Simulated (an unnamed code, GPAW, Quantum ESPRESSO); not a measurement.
# Bilayer H-TaS2: surface electronic structure, part 7 of 8

Aim: the bands that angle-resolved photoemission would see on bilayer H-TaS2, and the vacuum level. The plain 1×1 cell leaves out the charge-density wave that the real sheet forms.

unnamed code, Quantum ESPRESSO 7.5 and GPAW 26.7.0; DFT, PBEsol, plane-wave PAW, default files, scalar-relativistic (the session's first sound run).

So far, work function, upper face (eV): step 2 (relaxing the atoms, PBEsol) 6.05; step 3 (bands by layer, PBEsol) 6.05; step 4 (with spin–orbit coupling, PBEsol spin-orbit) 6.02; step 6 (Quantum ESPRESSO: planar potential) 6.04.

## (9) GPAW, plane waves (continued)

Level of this step: DFT, PBEsol, PAW datasets of GPAW, plane waves, scalar-relativistic (GPAW).

Peaks of A(k,E) at the labelled points: for each region the eleven nearest the zero at most, each over 6 % of that point's highest, and the highest may be left out; weight and spread sum the levels within three half widths or 0.3 eV, so near peaks share levels. Peaks of the spectral function, the first 40 of 85 rows:

| point | weight on | E (eV) | A (1/eV) | weight near the peak | rms spread of levels (eV) |
| --- | --- | --- | --- | --- | --- |
| K | total | -4.8 | 6.172 | 4 | 0.158 |
| K | total | -4.72 | 5.95 | 2 | 0.058 |
| K | total | -4.06 | 5.439 | 2 | 0.066 |
| K | total | -3.96 | 5.54 | 2 | 0.066 |
| K | total | -3.6 | 4.947 | 2 | 0.101 |
| K | total | -3.4 | 4.832 | 2 | 0.101 |
| K | total | -2.7 | 8.067 | 2 | 0.007 |
| K | total | -1.7 | 5.052 | 2 | 0.07 |
| K | total | -1.58 | 5.037 | 2 | 0.07 |
| K | total | 0.68 | 7.9 | 2 | 0.009 |
| K | total | 2.26 | 7.94 | 2 | 0.006 |
| K | top | -5.06 | 1.917 | 0.872 | 0.124 |
| K | top | -4.82 | 2.136 | 1.006 | 0.141 |
| K | top | -3.96 | 2.555 | 0.674 | 0.041 |
| K | top | -3.58 | 1.221 | 0.753 | 0.088 |
| K | top | -3.4 | 2.436 | 0.753 | 0.088 |
| K | top | -2.7 | 1.679 | 0.405 | 0.002 |
| K | top | -1.7 | 2.402 | 0.628 | 0.035 |
| K | top | 0.66 | 3.222 | 0.818 | 0.001 |
| K | top | 2.26 | 3.24 | 0.814 | 0 |
| K | middle | -5.06 | 4.487 | 1.594 | 0.117 |
| K | middle | -4.82 | 3.119 | 2.014 | 0.154 |
| K | middle | -4.06 | 1.787 | 0.666 | 0.066 |
| K | middle | -3.96 | 1.932 | 0.666 | 0.066 |
| K | middle | -3.6 | 1.704 | 0.694 | 0.101 |
| K | middle | -3.4 | 1.714 | 0.694 | 0.101 |
| K | middle | -2.7 | 3.318 | 0.825 | 0.007 |
| K | middle | -1.68 | 2.069 | 0.854 | 0.07 |
| K | middle | -1.56 | 2.244 | 0.854 | 0.07 |
| K | middle | 0.68 | 1.474 | 0.372 | 0.009 |
| K | middle | 2.26 | 1.491 | 0.375 | 0.006 |
| Γ | total | -6.06 | 4.028 | 1 | 0 |
| Γ | total | -5.18 | 4.028 | 1 | 0 |
| Γ | total | -2.54 | 15.27 | 4 | 0.019 |
| Γ | total | -2.04 | 4.599 | 1 | 0 |
| Γ | total | -1.36 | 14.13 | 4 | 0.03 |
| Γ | total | -0.66 | 4.244 | 1 | 0 |
| Γ | total | 0.98 | 4.105 | 1 | 0 |
| Γ | total | 1.62 | 4.077 | 1 | 0 |
| Γ | top | -6.06 | 1.261 | 0.312 | 0 |

The planar mean, electrostatic potential oscillates, so the rows of the table below give means over windows of 1.88 Å about each position, cut where the curve ends. Its maxima inside the range that stand out by 2 % of the span (Å: eV): 8.4: -5.70, 10.2: -6.05, 12.2: 4.67, 14.3: -6.00, 16.0: -5.78. Its minima: 7.8: -16.4, 9.4: -20.4, 10.9: -16.5, 13.5: -16.5, 15.1: -20.4, 16.6: -16.4.

From the Fermi level. Table of planar mean, electrostatic potential by z; means over each step:

| z (Å) | planar mean, electrostatic potential (eV) |
| --- | --- |
| 0.94 | 6.06 |
| 2.82 | 6.06 |
| 4.70 | 6.06 |
| 6.58 | 3.01 |
| 8.46 | -12.4 |
| 10.34 | -11.8 |
| 12.22 | 1.60 |
| 14.10 | -11.8 |
| 15.98 | -12.3 |
| 17.86 | 3.08 |
| 19.74 | 6.04 |
| 21.62 | 6.05 |
| 23.50 | 6.05 |

The DOS has structure finer than the step of the table below, so its rows give means over 0.5 eV, whole bins alone (the curve runs from -15.5 to 3 eV). Peaks (eV: height): -12.00: 8.76, -5.20: 4.71, -4.00: 6.45, -2.80: 8.22, -2.30: 5.60, -1.50: 6.30, -0.10: 5.54.

Table of DOS by E, zero at the Fermi level; means over each step:

E (eV), DOS (states/eV/cell) and a bar:
```
    -15.0       0.00 
    -14.5       0.03 
    -14.0       0.69 ###
    -13.5       1.25 #####
    -13.0       1.73 #######
    -12.5       4.65 ####################
    -12.0       7.15 ##############################
    -11.5       0.49 ##
    -11.0       0.00 
    -10.5       0.00 
    -10.0       0.00 
     -9.5       0.00 
     -9.0       0.00 
     -8.5       0.00 
     -8.0       0.00 
     -7.5       0.00 
     -7.0       0.00 
     -6.5       0.00 
     -6.0       0.75 ###
     -5.5       3.40 ##############
     -5.0       3.92 ################
     -4.5       4.39 ##################
     -4.0       5.33 ######################
     -3.5       4.30 ##################
     -3.0       5.89 #########################
     -2.5       5.50 #######################
     -2.0       4.50 ###################
     -1.5       5.80 ########################
     -1.0       3.33 ##############
     -0.5       2.26 #########
      0.0       4.32 ##################
      0.5       1.66 #######
      1.0       0.51 ##
      1.5       0.14 #
      2.0       0.06 
      2.5       0.88 ####
```

Levels are drawn here with a half width of 0.08 eV, so heights of A(k,E) don't compare between steps with other widths.

## (10) GPAW with atomic orbitals

This step: DFT, PBEsol, PAW datasets of GPAW, numerical atomic orbitals (LCAO), scalar-relativistic (GPAW 26.7.0).

An atomic-orbital basis pays off in large cells; this run shows what it costs in accuracy.

run.py reads:

```python
import json
import numpy as np
from ase import Atoms
from ase.parallel import paropen
from gpaw import GPAW, PW, FermiDirac, Mixer, MixerDif, setup_paths

setup_paths.insert(0, '.')
atoms = Atoms(['S', 'Ta', 'S', 'S', 'Ta', 'S'],
              cell=[[3.337626, 0.0, 0.0], [-1.668813, 2.890469, 0.0], [0.0, 0.0, 24.429826]],
              scaled_positions=[[0.666667, 0.333333, 0.680709], [-0.0, 0.0, 0.617562], [0.666667, 0.333333, 0.554688], [-0.0, 0.0, 0.445359], [0.333333, 0.666667, 0.382564], [-0.0, 0.0, 0.319185]],
              pbc=(True, True, True))
params = dict(mode='lcao',
              xc='PBEsol',
              kpts={'size': (12, 12, 1), 'gamma': True},
              occupations=FermiDirac(0.05),
              nbands=-8,
              maxiter=200,
              txt='gs.txt',
              basis='dzp',
              h=0.2,
              mixer=Mixer(0.05, 8, 80))
atoms.calc = calc = GPAW(**params)
atoms.get_potential_energy()
ef = calc.get_fermi_level()
nk, ns = len(calc.get_ibz_k_points()), calc.get_number_of_spins()
out = dict(free=atoms.get_potential_energy(force_consistent=True), ef=ef, nel=calc.get_number_of_electrons(), cell=atoms.cell[:], frac=atoms.get_scaled_positions(wrap=False),
           eig=[[calc.get_eigenvalues(k, s) for k in range(nk)] for s in range(ns)], forces=atoms.get_forces(apply_constraint=False))
out['v'] = calc.get_electrostatic_potential().mean(axis=(0, 1))
out['site_potential'] = calc.get_atomic_electrostatic_potentials()
dos = calc.dos(shift_fermi_level=False)
e = ef + np.arange(-30, 12, 0.05)
out['e'], out['dos'] = e - ef, dos.raw_dos(e, width=0.15)
kpts = [[0.333333, 0.333333, 0.0], [0.316667, 0.316667, 0.0], [0.3, 0.3, 0.0], [0.283333, 0.283333, 0.0], ..., [0.35, 0.3, 0.0]]  # list cut here
bands = calc.fixed_density(kpts=kpts, symmetry='off', txt='bands.txt')
out['band_e'] = [[bands.get_eigenvalues(k, s) for k in range(len(kpts))] for s in range(ns)]
bands.write('bands.gpw', mode='all')
with paropen('out.json', 'w') as f:
    json.dump(out, f, default=lambda a: a.tolist())
```

Command:

```console
$ gpaw-setup -f PBEsol S > setup.log
$ gpaw-setup -f PBEsol Ta > setup.log
$ OMP_NUM_THREADS=1 mpirun -n 8 gpaw python run.py > run.log
```

Numbers of over 12 decimals in the logs are rounded to 6 here.

The log of the run:

```text
__  _  _
 | _ |_)|_||  |
 |__||  | ||/\| - 26.7.0

units:  Angstrom and eV
cores:  8
OpenMP: True

Versions:

Paths:

Git-hashes:

OMP_NUM_THREADS: 1

Environment variables:
  GPAW_CPUPY:          False
  GPAW_DEBUG:          False
  GPAW_MPI_BACKEND:    cgpaw
  GPAW_MPI_OPTIONS:    None
  GPAW_NO_C_EXTENSION: False
  GPAW_NO_GPU_MPI:     False
  GPAW_TRACE:          False
  GPAW_USE_GPUS:       False

Input parameters:
  mode=LCAO(),
  basis={'default': 'dzp'},
  h=0.2,
  kpts=MonkhorstPack(size=(12, 12, 1), gamma=True),
  maxiter=200,
  mixer=Pulay(name='pulay', nmaxold=8, beta=0.05, weight=80, sigma=0.015, g_ss=None),
  nbands=-8,
  occupations=Occupations(name='fermi-dirac', width=0.05, fixmagmom=False),
  xc=XC(name='PBEsol')

            S

       Ta
            S

       S
         Ta

       S

Atoms  # Å, Bohr magnetons
|   | symbol |         x |        y |         z |    initial magnetic moments |
|---|--------|-----------|----------|-----------|-----------------------------|
| 0 |      S |  1.668815 | 0.963489 | 16.629602 | ( 0.0000,  0.0000,  0.0000) |
| 1 |     Ta |  0.000000 | 0.000000 | 15.086932 | ( 0.0000,  0.0000,  0.0000) |
| 2 |      S |  1.668815 | 0.963489 | 13.550931 | ( 0.0000,  0.0000,  0.0000) |
| 3 |      S |  0.000000 | 0.000000 | 10.880043 | ( 0.0000,  0.0000,  0.0000) |
| 4 |     Ta | -0.000002 | 1.926980 |  9.345972 | ( 0.0000,  0.0000,  0.0000) |
| 5 |      S |  0.000000 | 0.000000 |  7.797634 | ( 0.0000,  0.0000,  0.0000) |

Unit cell  # Å
| periodic |         x |        y |         z |   lengths |     angles |
|----------|-----------|----------|-----------|-----------|------------|
|      yes |  3.337626 | 0.000000 |  0.000000 |  3.337626 |  90.000000 |
|      yes | -1.668813 | 2.890469 |  0.000000 |  3.337626 |  90.000000 |
|      yes |  0.000000 | 0.000000 | 24.429826 | 24.429826 | 119.999999 |

Number of symmetries: 1
Symmetry operations  # r_c * U_cc + t_c -> r_c
|   | kind |            matrix            |
|---|------|------------------------------|
| 0 |  E   |  1, 0, 0,  0, 1, 0,  0, 0, 1 |

BZ-sampling:
  Number of BZ points: 144
  Number of IBZ points: 74

  Monkhorst-Pack size: [12, 12, 1]
  Monkhorst-Pack shift: [0.041667, 0.041667, 0.0]

K-points  # in reciprocal-cell coordinates
|     |                                coordinates |     weight |
|-----|--------------------------------------------|------------|
|   0 | ( -0.00000000,  -0.00000000,   0.00000000) | 0.00694444 |
|   1 | ( -0.00000000,   0.08333333,   0.00000000) | 0.01388889 |
|   2 | ( -0.00000000,   0.16666667,   0.00000000) | 0.01388889 |
|   3 | ( -0.00000000,   0.25000000,   0.00000000) | 0.01388889 |
|   4 | ( -0.00000000,   0.33333333,   0.00000000) | 0.01388889 |
|   5 | ( -0.00000000,   0.41666667,   0.00000000) | 0.01388889 |
|   6 | ( -0.00000000,   0.50000000,   0.00000000) | 0.00694444 |
|   7 | (  0.08333333,  -0.41666667,   0.00000000) | 0.01388889 |
|   8 | (  0.08333333,  -0.33333333,   0.00000000) | 0.01388889 |
|   9 | (  0.08333333,  -0.25000000,   0.00000000) | 0.01388889 |
| ... |                                            |            |
|  73 | (  0.50000000,   0.50000000,   0.00000000) | 0.00694444 |

basis functions: 110
Spin-components: 1 (collinear spins)
Bands:           33
Projectors:      32
Spin-degeneracy: 2
Datatype:        <class 'complex'>

  Storage: CPU
  Wave functions: 4_297_920 bytes (537_240 per core)

Parallelization:
  kpt:    8
  domain: 1
  band:   1

Density:
  Valence electrons: 50.0
  Components: 1
  Grid points: [ 16  16 124]
  Charge: 0.0  # |e|

Potential:
  Grid points: [ 16  16 124]

species:
  S:
    name:    Sulfur
    Z:       16.0
    valence: 6
    core:    10
    charge:  0.0  # [|e|]
    compensation charges:
      type: gauss
      rc: 0.24  # [Å]
      lmax: 2
    cutoffs:
      filter: 1.77  # [Å]
      core: 1.66  # [Å]
    projectors
    | kind |    occ | energy [eV] | rcut [Å] |
    |------|--------|-------------|----------|
    |   3s |  2.000 |     -17.192 |    0.974 |
    |   3p |  4.000 |      -6.978 |    0.979 |
    |    s |        |      10.020 |    0.974 |
    |    p |        |      20.234 |    0.979 |
    |    d |        |       0.000 |    0.900 |

    LCAO basis set for S:
      Name: dzp
      File: S.dzp.basis.gz
      Number of radial functions: 5
      Number of spherical harmonics: 13
        l=0, rc=5.5156 Bohr: 3s-sz confined orbital
        l=1, rc=6.9375 Bohr: 3p-sz confined orbital
        l=0, rc=3.0469 Bohr: 3s-dz split-valence wave
        l=1, rc=3.9375 Bohr: 3p-dz split-valence wave
        l=2, rc=6.9375 Bohr: d-type Gaussian polarization
      Number of RI-basis functions 0

  Ta:
    name:    Tantalum
    Z:       73.0
    valence: 13
    core:    60
    charge:  0.0  # [|e|]
    compensation charges:
      type: gauss
      rc: 0.42  # [Å]
      lmax: 2
    cutoffs:
      filter: 2.36  # [Å]
      core: 3.45  # [Å]
    projectors
    | kind |    occ | energy [eV] | rcut [Å] |
    |------|--------|-------------|----------|
    |   5s |  2.000 |     -72.818 |    1.365 |
    |   6s |  2.000 |      -5.457 |    1.365 |
    |   5p |  6.000 |     -39.444 |    1.349 |
    |   6p |  0.000 |      -1.369 |    1.349 |
    |   5d |  3.000 |      -3.632 |    1.307 |
    |    d |        |      23.579 |    1.307 |

    LCAO basis set for Ta:
      Name: dzp
      File: Ta.dzp.basis.gz
      Number of radial functions: 11
      Number of spherical harmonics: 29
        l=0, rc=3.4531 Bohr: 5s-sz confined orbital
        l=0, rc=9.2500 Bohr: 6s-sz confined orbital
        l=1, rc=4.1562 Bohr: 5p-sz confined orbital
        l=1, rc=13.0938 Bohr: 6p-sz confined orbital
        l=2, rc=7.7188 Bohr: 5d-sz confined orbital
        l=0, rc=2.2031 Bohr: 5s-dz split-valence wave
        l=0, rc=5.5781 Bohr: 6s-dz split-valence wave
        l=1, rc=2.6094 Bohr: 5p-dz split-valence wave
        l=1, rc=8.1250 Bohr: 6p-dz split-valence wave
        l=2, rc=4.5156 Bohr: 5d-dz split-valence wave
        l=1, rc=9.2500 Bohr: p-type Gaussian polarization
      Number of RI-basis functions 0

Reference energy: -891453.077937  # eV

eigensolver:
  <gpaw.new.lcao.eigensolver.LCAOEigensolver object at 0x4562520021b0>
density mixing:
  Pulay-Mixer
  Linear mixing parameters: 0.05
  Old densities: 8
  Fourier metric: weight=80, sigma=0.015

occupation numbers:
  Fermi-Dirac:
    width: 0.0500  # eV

FastPoissonSolver using
    Stencil: 8*3+1=25 point O(h^6) finite-difference Laplacian
    FFT axes: [np.int64(0), np.int64(1), np.int64(2)]
    FST axes: []

xc functional:
[...]
|      yes |  0.000000 | 0.000000 | 24.429826 | 24.429826 | 119.999999 |

Number of symmetries: 1
Symmetry operations  # r_c * U_cc + t_c -> r_c
|   | kind |            matrix            |
|---|------|------------------------------|
| 0 |  E   |  1, 0, 0,  0, 1, 0,  0, 0, 1 |

BZ-sampling:
  Number of BZ points: 144
  Number of IBZ points: 74

  Monkhorst-Pack size: [12, 12, 1]
  Monkhorst-Pack shift: [0.041667, 0.041667, 0.0]

K-points  # in reciprocal-cell coordinates
|     |                                coordinates |     weight |
|-----|--------------------------------------------|------------|
|   0 | ( -0.00000000,  -0.00000000,   0.00000000) | 0.00694444 |
|   1 | ( -0.00000000,   0.08333333,   0.00000000) | 0.01388889 |
|   2 | ( -0.00000000,   0.16666667,   0.00000000) | 0.01388889 |
|   3 | ( -0.00000000,   0.25000000,   0.00000000) | 0.01388889 |
|   4 | ( -0.00000000,   0.33333333,   0.00000000) | 0.01388889 |
|   5 | ( -0.00000000,   0.41666667,   0.00000000) | 0.01388889 |
|   6 | ( -0.00000000,   0.50000000,   0.00000000) | 0.00694444 |
|   7 | (  0.08333333,  -0.41666667,   0.00000000) | 0.01388889 |
|   8 | (  0.08333333,  -0.33333333,   0.00000000) | 0.01388889 |
|   9 | (  0.08333333,  -0.25000000,   0.00000000) | 0.01388889 |
| ... |                                            |            |
|  73 | (  0.50000000,   0.50000000,   0.00000000) | 0.00694444 |

basis functions: 110
Spin-components: 1 (collinear spins)
Bands:           33
Projectors:      32
Spin-degeneracy: 2
Datatype:        <class 'complex'>

  Storage: CPU
  Wave functions: 4_297_920 bytes (537_240 per core)

Parallelization:
  kpt:    8
  domain: 1
  band:   1

Density:
  Valence electrons: 50.0
  Components: 1
  Grid points: [ 16  16 124]
  Charge: 0.0  # |e|

Potential:
  Grid points: [ 16  16 124]

species:
  S:
    name:    Sulfur
    Z:       16.0
    valence: 6
    core:    10
    charge:  0.0  # [|e|]
    compensation charges:
      type: gauss
      rc: 0.24  # [Å]
      lmax: 2
    cutoffs:
      filter: 1.77  # [Å]
      core: 1.66  # [Å]
    projectors
    | kind |    occ | energy [eV] | rcut [Å] |
    |------|--------|-------------|----------|
    |   3s |  2.000 |     -17.192 |    0.974 |
    |   3p |  4.000 |      -6.978 |    0.979 |
    |    s |        |      10.020 |    0.974 |
    |    p |        |      20.234 |    0.979 |
    |    d |        |       0.000 |    0.900 |

    LCAO basis set for S:
      Name: dzp
      File: S.dzp.basis.gz
      Number of radial functions: 5
      Number of spherical harmonics: 13
        l=0, rc=5.5156 Bohr: 3s-sz confined orbital
        l=1, rc=6.9375 Bohr: 3p-sz confined orbital
        l=0, rc=3.0469 Bohr: 3s-dz split-valence wave
        l=1, rc=3.9375 Bohr: 3p-dz split-valence wave
        l=2, rc=6.9375 Bohr: d-type Gaussian polarization
      Number of RI-basis functions 0

  Ta:
    name:    Tantalum
    Z:       73.0
    valence: 13
    core:    60
    charge:  0.0  # [|e|]
    compensation charges:
      type: gauss
      rc: 0.42  # [Å]
      lmax: 2
    cutoffs:
      filter: 2.36  # [Å]
      core: 3.45  # [Å]
    projectors
    | kind |    occ | energy [eV] | rcut [Å] |
    |------|--------|-------------|----------|
    |   5s |  2.000 |     -72.818 |    1.365 |
    |   6s |  2.000 |      -5.457 |    1.365 |
    |   5p |  6.000 |     -39.444 |    1.349 |
    |   6p |  0.000 |      -1.369 |    1.349 |
    |   5d |  3.000 |      -3.632 |    1.307 |
    |    d |        |      23.579 |    1.307 |

    LCAO basis set for Ta:
      Name: dzp
      File: Ta.dzp.basis.gz
      Number of radial functions: 11
      Number of spherical harmonics: 29
        l=0, rc=3.4531 Bohr: 5s-sz confined orbital
        l=0, rc=9.2500 Bohr: 6s-sz confined orbital
        l=1, rc=4.1562 Bohr: 5p-sz confined orbital
        l=1, rc=13.0938 Bohr: 6p-sz confined orbital
        l=2, rc=7.7188 Bohr: 5d-sz confined orbital
        l=0, rc=2.2031 Bohr: 5s-dz split-valence wave
        l=0, rc=5.5781 Bohr: 6s-dz split-valence wave
        l=1, rc=2.6094 Bohr: 5p-dz split-valence wave
        l=1, rc=8.1250 Bohr: 6p-dz split-valence wave
        l=2, rc=4.5156 Bohr: 5d-dz split-valence wave
        l=1, rc=9.2500 Bohr: p-type Gaussian polarization
      Number of RI-basis functions 0

Reference energy: -891453.077937  # eV

eigensolver:
  <gpaw.new.lcao.eigensolver.LCAOEigensolver object at 0x456254ae3500>
density mixing:
  Pulay-Mixer
  Linear mixing parameters: 0.05
  Old densities: 8
  Fourier metric: weight=80, sigma=0.015

occupation numbers:
  Fermi-Dirac:
    width: 0.0500  # eV

FastPoissonSolver using
    Stencil: 8*3+1=25 point O(h^6) finite-difference Laplacian
    FFT axes: [np.int64(0), np.int64(1), np.int64(2)]
    FST axes: []

xc functional:
  name: PBEsol with 2 nearest neighbor stencil
interpolation: tri-quintic # 5. degree polynomial

convergence criteria:
- Maximum [total energy] change in last 3 cyles: 0.0005 eV / valence electron
- Maximum integral of absolute [dens]ity change: 0.0001 electrons / valence electron
- Maximum integral of absolute [eigenst]ate change: 4e-08 eV^2 / valence electron
maximum number of iterations: 200

SCF iterations
|iter     |      energy | eigst |  dens |
|---------|-------------|-------|-------|
|iter:   1|  -43.900933 |      c|       |
|iter:   2|  -43.832786 |      c| -1.28 |
|iter:   3|  -43.724923 |      c| -1.31 |
|iter:   4|  -43.605072 |      c| -1.40 |
|iter:   5|  -43.568501 |      c| -1.55 |
|iter:   6|  -43.570409 |      c| -1.72 |
|iter:   7|  -43.560705c|      c| -1.98 |
|iter:   8|  -43.558359c|      c| -2.04 |
|iter:   9|  -43.558112c|      c| -2.74 |
|iter:  10|  -43.557597c|      c| -2.76 |
|iter:  11|  -43.557582c|      c| -3.61 |
|iter:  12|  -43.557583c|      c| -3.70 |
|iter:  13|  -43.557585c|      c| -3.91 |
|iter:  14|  -43.557586c|      c| -4.00c|

Converged in 14 steps
Energy contributions relative to reference atoms: (reference = -891453.077937)

Energy contributions:
  Kinetic:          46.414599
  Coulomb:         -49.446492
  Zero:              0.312681
  External:          0.000000
  Xc:              -40.819722
  Entropy:          -0.037306
  Spinorbit:         0.000000
  ----------------------------
  Free energy:     -43.576239
  Extrapolated:    -43.557586

dipole moment: (-16.645256, -28.962323, 0.003679)  # |e|*Ang

Fermi level: 0.321
Eigenvalues  # (at kpt = [-0.000, -0.000, 0.000])
| band index |      eig [eV] | occ [0-2] |
|------------|---------------|-----------|
|          0 |       -67.467 |     2.000 |
|        ... |               |           |
|         16 |        -2.257 |     2.000 |
|         17 |        -2.257 |     2.000 |
|         18 |        -1.674 |     2.000 |
|         19 |        -1.067 |     2.000 |
|         20 |        -1.066 |     2.000 |
|         21 |        -1.009 |     2.000 |
|         22 |        -1.008 |     2.000 |
|         23 |        -0.296 |     2.000 |
|         24 |         1.362 |     0.000 |
|         25 |         1.958 |     0.000 |
|         26 |         3.586 |     0.000 |
|         27 |         3.587 |     0.000 |
|         28 |         3.725 |     0.000 |
|         29 |         3.726 |     0.000 |
|         30 |         3.784 |     0.000 |
|         31 |         3.784 |     0.000 |
|         32 |         3.924 |     0.000 |

No gap
No difference between direct/indirect transitions

Forces  # eV/Ang
|        x |        y |        z |
|----------|----------|----------|
|  0.00015 | -0.00009 |  0.45149 |  # S    0
| -0.00035 |  0.00020 |  0.12867 |  # Ta   1
|  0.00017 | -0.00010 | -0.36593 |  # S    2
|  0.00017 | -0.00010 |  0.26719 |  # S    3
| -0.00032 |  0.00018 | -0.09370 |  # Ta   4
|  0.00016 | -0.00009 | -0.40985 |  # S    5

```

Numbers from this step:

```
free energy               : -43.58 eV
Fermi energy              : 0.3209 eV
work function, upper face : 6.106 eV
work function, lower face : 6.106 eV
DOS at the Fermi level    : 4.59 states/eV/cell
```

(Part 7 of 8 ends here.)

[Logs are printed without paths, hosts, clocks, repeated set-up lines and the standing remarks that a program may print on its own settings, such as how far it seeks lower states.]

[Hosts, paths, dates, database ids (printed as entryN), source tags and the programs' standing remarks are cut or masked in the printed files.]

[Maps of the electrostatic potential energy from the unnamed code leave out the sawtooth potential of an applied field or a dipole correction, so their vacuum need not be flat; work functions include it.]
